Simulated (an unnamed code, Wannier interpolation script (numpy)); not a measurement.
# Gd: cost and accuracy of the Hall conductivities

Cheaper and tighter settings are run for Gd. Which results move, and what do they cost?

Program: the unnamed code. Level of theory: PBE with U = 6 eV on Gd, plane waves, spinors with spin–orbit coupling; Wannier interpolation. Results are calculated unless marked as measured.

**1. Starting point**

The structure is hexagonal, space group P6_3/mmc (No. 194). Conventional cell: a = 3.636 Å, b = 3.636 Å, c = 5.783 Å, α = 90.00°, β = 90.00°, γ = 120.00°. Gd has 12 Gd at 3.57 to 3.64 Å nearest.

The cell is taken from the Crystallography Open Database. 

**2. Self-consistent run, the unnamed code**

Without spin–orbit coupling the anomalous Hall conductivity of a collinear magnet vanishes, so the run uses two-component states. It also sets the energy scale for the windows of the Wannier step. With the coupling on, the direction of the moments lowers the symmetry and decides which components may be finite. A path through the zone is solved too, as a test for the model.

Starting order: parallel moments, majority spin along (0.00, 0.00, 1.00).

Input file input.yaml:

```yaml
crystal:
  lattice:
    - [3.636, 0.0, 0.0]
    - [-1.818, 3.1488683682, 0.0]
    - [0.0, 0.0, 5.7826]
  atoms:
    - { symbol: Gd, position: [0.3333333333, 0.6666666667, 0.25], spin: 7.0, spin_axis: [0.0, 0.0, 1.0] }
    - { symbol: Gd, position: [0.6666666667, 0.3333333333, 0.75], spin: 7.0, spin_axis: [0.0, 0.0, 1.0] }
kpoints:
  mp_grid: { grid: [5, 5, 3] }
  band_path:
    path:
      - [0.0, 0.0, 0.0]
      - [0.5, 0.0, 0.0]
      - [0.3333333333, 0.3333333333, 0.0]
      - [0.0, 0.0, 0.0]
      - [0.0, 0.0, 0.5]
      - [0.5, 0.0, 0.5]
    npoints: 15
scf:
  occupations: { method: fermi_dirac, width: 0.05 }
  n_extra_bands: 46
  max_iter: 120
hamiltonian:
  xc: pbe
  hubbard: { sites: [{ species: Gd, l: f, u_eff: 6.0 }] }
magnetization:
  noncollinear: true
  spin_orbit: true
output:
  write_bands: true
  eigenvalues: true
checkpoint:
  write: ck
```

Started as:

```sh
$ dft run input.yaml --threads 4 --pin off --max-ram 8192MiB --backend cpu --events-out ev --progress --plain --runs-dir out
```

Numbers of over 12 decimals in the logs are rounded to 6 here.

Log:

```text
Gd: projections on atomic orbitals take those of the free atom [Kr 4d10] 4f7 5s2 5p6 5d1 6s2, of charge +0.00 (hamiltonian.pseudopotentials.projection_atoms); the dataset's partial waves leave at most 3.2e-4 of an orbital's norm unspanned inside its sphere
scf.n_extra_bands = 46 over 36 filled bands (N_el = 36.0): the run solves 82 bands
Engine: dft, aarch64-unknown-linux-gnu
Pseudopotentials: kind: paw_fr
[...]
k-point 1: bands = [... 32 lower, 9.2959, 10.3908, 12.5557, 13.0270, 13.2054, 13.3733, 13.5325, 13.5653, ... 42 higher]
  k-point 2: bands = [... 32 lower, 10.4349, 11.6602, 12.2095, 12.3794, 13.0902, 13.3168, 13.3822, 13.9154, ... 42 higher]
  k-point 9: bands = [... 32 lower, 11.3815, 11.4982, 11.8159, 11.9095, 12.4422, 12.6965, 12.8698, 12.8989, ... 42 higher]
Occupation matrices written to <dir>
[key lines of the parts left out:]
SCF converged after 14 iterations
Magnetization: |M| = 15.5366 μB,  M = (+0.0000, +0.0000, +15.5366) μB
Free energy (F): -18684.560999 eV
Fermi energy:    12.411715 eV
```

Run time: 50 s. Hardware: 4 threads of Arm Neoverse N1, shared host; peak memory 1.1 GiB.

Read from the output:

```yaml
fermi_energy: 12.41 eV
magnetization: 15.54 μB
```

The run ends ferromagnetic, in the typed pattern.

**3. The Wannier set**

Hall sums need up to millions of k-points, far too many to solve directly. Wannier functions carry the Hamiltonian from a coarse mesh to any point. States in the frozen window are kept exactly on the mesh, and the wide outer window gives the s and p orbitals states to project on.

Trial orbitals: Gd 6s, Gd 6p, Gd 5d and Gd 4f (64 spinor functions). The windows are counted from the Fermi energy of the run before: outer to 24.1 eV above it, frozen to 2.0 eV.

Input file input.yaml:

```yaml
crystal:
  lattice:
    - [3.636, 0.0, 0.0]
    - [-1.818, 3.1488683682, 0.0]
    - [0.0, 0.0, 5.7826]
  atoms:
    - { symbol: Gd, position: [0.3333333333, 0.6666666667, 0.25], spin: 7.0, spin_axis: [0.0, 0.0, 1.0] }
    - { symbol: Gd, position: [0.6666666667, 0.3333333333, 0.75], spin: 7.0, spin_axis: [0.0, 0.0, 1.0] }
  symmetry: { detect: false, analysis: as_solved }
kpoints:
  mp_grid: { grid: [5, 5, 3] }
scf:
  occupations: { method: fermi_dirac, width: 0.05 }
  n_extra_bands: 46
  max_iter: 120
hamiltonian:
  xc: pbe
  hubbard: { sites: [{ species: Gd, l: f, u_eff: 6.0 }] }
magnetization:
  noncollinear: true
  spin_orbit: true
checkpoint:
  read: ck
output:
  wannier:
    kmesh: [4, 4, 3]
    projections:
      - { species: Gd, l: s, shell: 6 }
      - { species: Gd, l: p, shell: 6 }
      - { species: Gd, l: d, shell: 5 }
      - { species: Gd, l: f, shell: 4 }
    seedname: w
    disentanglement:
      window: [3.66, 36.54]
      frozen_window: [3.66, 14.41]
      conv_tol: 1.0e-07
      mix: 1.0
    minimise: true
    conv_tol: 1.0e-05
    max_iter: 1500
    write_tb: true
    ahc: { kmesh: [12, 12, 9], sigma_tolerance_s_per_cm: 50.0 }
```

Log:

```text
[...]
WARN: <dir> 680 periodic images of 676 elements of H(R) lie 4.88e-4 to 1.95e-3 Å beyond their element's nearest image, near the 9.77e-4 Å window within which an element is shared among its images; whether they share it moves the interpolated H(k) by 9.7e-2 eV (Frobenius norm, root mean square over the Brillouin zone); at the model's own mesh points H(k) does not change
[key lines of the parts left out:]
SCF converged after 4 iterations
Magnetization: |M| = 15.5366 μB,  M = (-0.0000, -0.0000, +15.5366) μB
Free energy (F): -18684.560999 eV
Fermi energy:    12.411709 eV
```

Wall time 4.5 min (4 threads); peak memory 1.4 GiB.

Numbers from this step:

```yaml
gauge_invariant_spread: 58.98 Å²
total_spread: 76.14 Å²
line_searches_of_the_spread: 85
subspace_iterations: 705
mean_miss_of_frozen_states_between_mesh_points: 0.002815 eV
```

The run warns that some states missed the solver's threshold; the test on the path below shows whether that reached the model.

**4. Interpolation on dense meshes**

Now the model is summed over the zone. Several meshes show the convergence; the finer ones use the symmetry of the state to skip equivalent points.

A script picks the subspace from the projections, lowers the spread by a short descent, and takes spin and orbital operators from the orthonormalised projections. Pairs of states closer than 0.02 eV are damped in the spin and orbital sums (the key broadening serves the optics alone). Meshes are rounded to multiples of the Wannier mesh, and the results are averaged over the point group, which imposes its zeros and equalities. The tops of the windows are set anew from the energies on the Wannier mesh. Vectors are given as (σ_yz, σ_zx, σ_xy). The axis is that of the majority spin, which the programs print as a positive magnetization (up less down electrons); the magnetic moment of electrons points against their spin, so papers that count along it give the other sign.

Input file berry.in:

```
seed = w
model = projections
fermi_energy = 12.41171
temperature = 300
threads = 4
electrons = 20
moments = 0.000 -0.000 6.912  -0.000 0.000 6.912
meshes = 24 24 18  48 48 36  72 72 54
reduce_mesh = true
outer_window = 3.66 36.51
frozen_window = 3.66 14.41
subspace_iterations = 15
spread_steps = 150
start = atomic
broadening = 0.05
plane = -0.5 -0.5 -0.0  1 0 0  0 1 0
plane_points = 61
node_window = 0.2
node_mesh = 10
tight_binding_limit = true
bands_file = bands.tsv
path = 0 0 0  0.5 0 0  0.33333333 0.33333333 0  0 0 0  0 0 0.5  0.5 0 0.5
check_window = 1.5
```

Started as:

```sh
$ python berry.py berry.in
```

Log:

```text
Wannier interpolation of Berry-phase quantities

 bands 107, functions 64, k-points 48 (4 4 3), neighbours 8
 states in the outer window: 87 to 90; frozen: 25 to 27
 subspace: Omega_I = 59.2291 A^2 after 15 iterations; least singular value of the projections 4.60e-02; spread descent 150 steps; share on the trial orbitals 0.9944
 total spread 77.3600 A^2
   n      centre (A)                     spread (A^2)
   1   -0.0637    1.4028    1.8790     1.7435
   2    0.1503    2.9075    1.3288     1.8249
   3    1.8906    1.7587    3.8903     1.7694
   4    1.6783    0.2414    4.2364     1.8162
   5   -0.3043    2.3214    0.6650     1.8510
   6    0.5784    2.4357    2.0788     1.8819
[...]
sums are averaged over 24 operations of the point group (12 with time reversal)
 Fermi level of the model for 20 electrons at 300 K: 12.3148 eV (-97 meV from the typed one)

 bands on the path within 1.5 eV of the Fermi level: miss against the run's own, r.m.s. 26.0 meV, largest 113 meV (1126 levels)
 model ready after 113 s

 anomalous Hall conductivity at the Fermi level (S/cm)
   mesh            T = 0: yz          zx          xy    |  T: yz          zx          xy       seconds   points summed
   24   24   18          0.0         0.0       440.8  |         0.0         0.0       526.6      63.0     10368
   48   48   36          0.0         0.0       642.3  |         0.0         0.0       239.7      39.1      6384
   72   72   54          0.0         0.0       613.9  |         0.0         0.0       394.2     109.7     17760
 mesh 24 24 18: spin Hall z:xy x:yz y:zx     -48.5     166.6     190.3; orbital    2402.1    2931.2    2637.7; Nernst   0.000   0.000  -2.573
 mesh 48 48 36: spin Hall z:xy x:yz y:zx    -141.0     163.9     191.1; orbital    2479.5    2917.3    2520.0; Nernst   0.000   0.000   1.832
 mesh 72 72 54: spin Hall z:xy x:yz y:zx    -120.2     164.9     191.4; orbital    2464.0    2920.3    2556.4; Nernst   0.000   0.000  -0.433
 without the off-diagonal position elements, mesh 48 48 36, at T:         0.0         0.0       238.7
 largest part removed by the averaging on the shifted mesh 24 24 18 (noise of model and mesh): ahc 32, shc 12, ohc 59

 at the Fermi level, T = 300 K: states below 20.000, density of states 1.748 /eV a cell
 anomalous Nernst conductivity yz zx xy (A/(m K)):     0.000     0.000    -0.433
 plasma energies xx yy zz (eV):    3.023    3.023    3.187
 spin moment of the model (muB):    0.000    0.000   15.485
 orbital moment about the atoms (muB):   0.0000   0.0000  -0.0445
 spin Hall conductivity ((hbar/e) S/cm); rows current, columns field
   x         0.0        0.0        0.0
             0.0        0.0      164.9
             0.0     -191.4        0.0
   y         0.0        0.0     -164.9
             0.0        0.0        0.0
           191.4        0.0        0.0
   z         0.0     -120.2        0.0
           120.2        0.0        0.0
             0.0        0.0        0.0
 orbital (atom-centred) Hall conductivity ((hbar/e) S/cm); rows current, columns field
   x         0.0        0.0        0.0
             0.0        0.0     2920.3
             0.0    -2556.4        0.0
   y         0.0        0.0    -2920.3
             0.0        0.0        0.0
          2556.4        0.0        0.0
   z         0.0     2464.0        0.0
         -2464.0        0.0        0.0
             0.0        0.0        0.0
[...]
curvature map on 61 x 61 points: largest |Omega| x y z (A^2)      575.6      870.8     2834.6

 touching points of neighbouring bands within 0.2 eV: 11 found (13 s; the search isn't exhaustive)
    k (fractional)              lower band  E-EF (eV)  Chern number
  -0.3037  -0.3680   0.0974       20       0.011 line or unresolved
   0.2198   0.4244   0.4215       20      -0.129 line or unresolved
  -0.4528  -0.2905  -0.4986       21       0.089 line or unresolved
  -0.2885  -0.4532   0.4992       21       0.089 line or unresolved
   0.3710   0.2161   0.4254       20      -0.128 line or unresolved
   0.2350   0.3204   0.4988       21       0.089 line or unresolved
  -0.2336  -0.3393  -0.4972       21       0.069 line or unresolved
   0.1418  -0.3615  -0.0110       20       0.035       -1
   0.3032   0.3682   0.1018       20       0.015 line or unresolved
  -0.3639   0.2034   0.0297       20       0.040       +1
   0.3591   0.2799   0.2117       20      -0.017       +1

 done after 394 s
```

Wall time 6.6 min (4 threads); peak memory 0.74 GiB.

Counting electrons on the dense mesh moves the Fermi energy by -97 meV from the typed one; the mesh and smearing of the self-consistent run and the miss of the model all enter. All sums of the script use the moved value.

The model follows the run's bands within 1.5 eV of the Fermi energy to 26 meV r.m.s. and 113 meV at worst, inside the 50 and 400 meV that were set as limits.

On the meshes from coarse to fine the Hall conductivity along the spin axis at 300 K reads 527, 240 and 394 S/cm. The last step changes it by about 39 %, so the sum is not converged.

On the meshes from coarse to fine the spin Hall component z:xy at 300 K reads -48, -141 and -120 (hbar/e) S/cm. The last step changes it by about 17 %, so the sum is not converged.

T = 300 K, mesh [72, 72, 54]. Table of anomalous Hall conductivity, xy by shift of the Fermi energy, zero at the neutral filling:

shift of the Fermi energy (eV), anomalous Hall conductivity, xy (S/cm) and a bar from the least value:
```
    -1.50       -284 ##
    -1.40       -344 #
    -1.30       -374 
    -1.20       -270 ##
    -1.10        -82 ######
    -1.00        110 ##########
    -0.90         76 #########
    -0.80         28 ########
    -0.65        229 ############
    -0.55        559 ###################
    -0.45        323 ##############
    -0.35        327 ##############
    -0.25        418 ################
    -0.15        364 ###############
    -0.05        443 #################
     0.00        394 ################
     0.05        558 ###################
     0.15       1080 #############################
     0.25       1108 ##############################
     0.35        725 ######################
     0.45        508 ##################
     0.55        658 #####################
     0.65        505 ##################
     0.80        412 ################
     0.90        497 ##################
     1.00        947 ###########################
     1.10       1058 #############################
     1.20        456 #################
     1.30        214 ############
     1.40        356 ###############
     1.50        708 ######################
```

T = 300 K, mesh [72, 72, 54]. Spin Hall conductivity, z:xy against shift of the Fermi energy, zero at the neutral filling:

```tsv
shift of the Fermi energy (eV)	spin Hall conductivity, z:xy ((hbar/e) S/cm)
-1.50	201
-1.40	276
-1.30	291
-1.20	303
-1.10	241
-1.00	189
-0.90	262
-0.80	420
-0.65	608
-0.55	707
-0.45	477
-0.35	233
-0.25	161
-0.15	145
-0.05	-38.8
0.00	-120
0.05	-82.1
0.15	170
0.25	304
0.35	256
0.45	204
0.55	209
0.65	121
0.80	57.5
0.90	-236
1.00	-427
1.10	-481
1.20	-363
1.30	-390
1.40	-372
1.50	-227
```

**5. The state with spin–orbit coupling, the unnamed code**

The chain is run anew with the self-consistent mesh and the top of the frozen window raised together, so their effects aren't told apart.

Starting order: parallel moments, majority spin along (0.00, 0.00, 1.00).

input.yaml, the sections that differ from step 3:

```yaml
crystal:
  lattice:
    - [3.636, 0.0, 0.0]
    - [-1.818, 3.1488683682, 0.0]
    - [0.0, 0.0, 5.7826]
  atoms:
    - { symbol: Gd, position: [0.3333333333, 0.6666666667, 0.25], spin: 7.0, spin_axis: [0.0, 0.0, 1.0] }
    - { symbol: Gd, position: [0.6666666667, 0.3333333333, 0.75], spin: 7.0, spin_axis: [0.0, 0.0, 1.0] }
kpoints:
  mp_grid: { grid: [7, 7, 4] }
  band_path:
    path:
      - [0.0, 0.0, 0.0]
      - [0.5, 0.0, 0.0]
      - [0.3333333333, 0.3333333333, 0.0]
      - [0.0, 0.0, 0.0]
      - [0.0, 0.0, 0.5]
      - [0.5, 0.0, 0.5]
    npoints: 15
output:
  write_bands: true
  eigenvalues: true
checkpoint:
  write: ck
# scf, hamiltonian, magnetization: as in step 3
```

Started as:

```sh
$ dft run input.yaml --threads 4 --pin off --max-ram 8192MiB --backend cpu --events-out ev --progress --plain --runs-dir out
```

Log:

```text
[...]
Crystal: 2 atoms, lattice volume = 66.207 Å³
Basis set: ecut = 420 eV, 1291 PW (Γ)
Bands: 82, of which v1, the nominal top of the filled ones, is band 36 counted from 1 (35 counted from 0)
Symmetry: 12 space group operations + 12 with time reversal
[...]
k-points: 24 of 196 (time reversal used)
Projection manifold: j_resolved (fully-relativistic pseudo-atomic orbitals)
[...]
k-point 1: bands = [... 32 lower, 9.5124, 10.6300, 12.6965, 13.2300, 13.2568, 13.4060, 13.6835, 13.6879, ... 42 higher]
  k-point 2: bands = [... 32 lower, 9.6756, 9.6756, 12.6238, 12.6238, 13.3002, 13.3002, 13.4586, 13.4586, ... 42 higher]
  k-point 23: bands = [... 32 lower, 11.7525, 11.8446, 11.8596, 11.8789, 12.2825, 12.3577, 12.7385, 12.8351, ... 42 higher]
Occupation matrices written to <dir>
[key lines of the parts left out:]
SCF converged after 20 iterations
Magnetization: |M| = 15.5682 μB,  M = (-0.0000, -0.0000, +15.5682) μB
Free energy (F): -18684.552772 eV
Fermi energy:    12.319485 eV
```

Elapsed: 79 s, on 4 threads; peak memory 1.1 GiB; 5.1 min of CPU time.

This step gave:

| Item | Value |
| --- | --- |
| Fermi energy | 12.32 eV |
| magnetization | 15.57 μB |

The run ends ferromagnetic, in the typed pattern.

Against the run before, the free energy moves by 4.1 meV an atom.

**6. Overlaps and projections**

The Wannier step is made anew for this run.

Trial orbitals: Gd 6s, Gd 6p, Gd 5d and Gd 4f (64 spinor functions). The windows are counted from the Fermi energy of the run before: outer to 24.1 eV above it, frozen to 3.0 eV.

Input file input.yaml:

```yaml
crystal:
  lattice:
    - [3.636, 0.0, 0.0]
    - [-1.818, 3.1488683682, 0.0]
    - [0.0, 0.0, 5.7826]
  atoms:
    - { symbol: Gd, position: [0.3333333333, 0.6666666667, 0.25], spin: 7.0, spin_axis: [0.0, 0.0, 1.0] }
    - { symbol: Gd, position: [0.6666666667, 0.3333333333, 0.75], spin: 7.0, spin_axis: [0.0, 0.0, 1.0] }
  symmetry: { detect: false, analysis: as_solved }
kpoints:
  mp_grid: { grid: [7, 7, 4] }
scf:
  occupations: { method: fermi_dirac, width: 0.05 }
  n_extra_bands: 46
  max_iter: 120
hamiltonian:
  xc: pbe
  hubbard: { sites: [{ species: Gd, l: f, u_eff: 6.0 }] }
magnetization:
  noncollinear: true
  spin_orbit: true
checkpoint:
  read: ck
output:
  wannier:
    kmesh: [4, 4, 3]
    projections:
      - { species: Gd, l: s, shell: 6 }
      - { species: Gd, l: p, shell: 6 }
      - { species: Gd, l: d, shell: 5 }
      - { species: Gd, l: f, shell: 4 }
    seedname: w
    disentanglement:
      window: [3.68, 36.45]
      frozen_window: [3.68, 15.32]
      conv_tol: 1.0e-07
      mix: 0.5
    minimise: true
    conv_tol: 1.0e-05
    max_iter: 1500
    write_tb: true
    ahc: { kmesh: [12, 12, 9], sigma_tolerance_s_per_cm: 25.0 }
```

Log:

```text
[...]
Crystal: 2 atoms, lattice volume = 66.207 Å³
Basis set: ecut = 420 eV, 1291 PW (Γ)
Bands: 82, of which v1, the nominal top of the filled ones, is band 36 counted from 1 (35 counted from 0)
Symmetry: 1 space group operations
k-points: 196
Projection manifold: j_resolved (fully-relativistic pseudo-atomic orbitals)
[...]
k-point 1: bands = [... 32 lower, 9.5124, 10.6299, 12.6965, 13.2299, 13.2568, 13.4060, 13.6835, 13.6879, ... 42 higher]
  k-point 2: bands = [... 32 lower, 9.6755, 9.6755, 12.6238, 12.6238, 13.3002, 13.3002, 13.4586, 13.4586, ... 42 higher]
  k-point 195: bands = [... 32 lower, 10.6602, 11.5128, 11.7445, 12.1711, 12.6103, 13.0249, 13.1365, 13.4462, ... 42 higher]
Occupation matrices written to <dir>
[...]
[key lines of the parts left out:]
SCF converged after 3 iterations
Magnetization: |M| = 15.5682 μB,  M = (+0.0000, -0.0000, +15.5682) μB
Free energy (F): -18684.552772 eV
Fermi energy:    12.319479 eV
```

It took 7.1 min on 4 threads; peak memory 2.6 GiB; 28 min of CPU time.

This step gave:

```yaml
gauge_invariant_spread: 59.15 Å²
total_spread: 77.24 Å²
line_searches_of_the_spread: 77
subspace_iterations: 447
mean_miss_of_frozen_states_between_mesh_points: 0.002190 eV
```

The run warns that some states missed the solver's threshold; the test on the path below shows whether that reached the model.

(Continued in part 2 of 2.)

[Logs and program files are shortened in this print: banners, set-up blocks, solver, clock and traceback lines can be left out without a mark of their own.]

[Logs are printed without paths, hosts, clocks, repeated set-up lines and the standing remarks that a program may print on its own settings, such as how far it seeks lower states.]

[Hosts, paths, dates, database ids (printed as entryN), source tags and the programs' standing remarks are cut or masked in the printed files.]

[Where a cell is said to come from a database of computed structures, the database is the Materials Project.]

[Lattice constants of own cells that a recipe calls measured were typed without a cited source.]
